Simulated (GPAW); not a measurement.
Planning a run of GPAW 26.7.0 on KI (Fm-3m). The input:

```python
import json
import numpy as np
from gpaw.mpi import world
from gpaw import GPAW

calc = GPAW('gs.gpw').fixed_density(kpts={'size': (6, 6, 6), 'gamma': True},
    nbands=113,
    convergence={'bands': 97},
    txt='nscf.txt')
calc.write('full.gpw', mode='all')
res = {}
kpts = calc.get_ibz_k_points()
res['kpts'] = kpts
res['eigenvalues'] = [calc.get_eigenvalues(kpt=k) for k in range(len(kpts))]
res['n_electrons'] = calc.get_number_of_electrons()

if world.rank == 0:
    with open('result.json', 'w') as f:
        json.dump(res, f, default=lambda x: x.tolist())
```

```sh
mpirun -n 4 gpaw python run.py
```

The stored states that it reads are on a 6×6×6 mesh. The structure is cubic, space group Fm-3m (No. 225). The conventional cell has a = 7.066 Å, b = 7.066 Å, c = 7.066 Å, α = 90.00°, β = 90.00°, γ = 90.00°. Nearest to K lie 6 I at 3.53 Å. Nearest to I lie 6 K at 3.53 Å. Farther neighbours and most contacts between anions are not listed.

**Question.** Estimate wall time and host memory on 4 MPI ranks of Arm Neoverse V2, shared host.

It took 23 s; on shared hardware allow 12 s to 47 s. Peak host memory was 0.75 GiB.

[Paths, hosts, dates, memory and timing lines, banners, echoed tables and standing remarks are left out of the program output.]

[Logs are printed without paths, hosts, clocks, repeated set-up lines and the standing remarks that a program may print on its own settings, such as how far it seeks lower states.]

[Runs of the session that timed out or met a known fault of the program may be left out.]

[Hosts, paths, dates, database ids (printed as entryN), source tags and the programs' standing remarks are cut or masked in the printed files.]
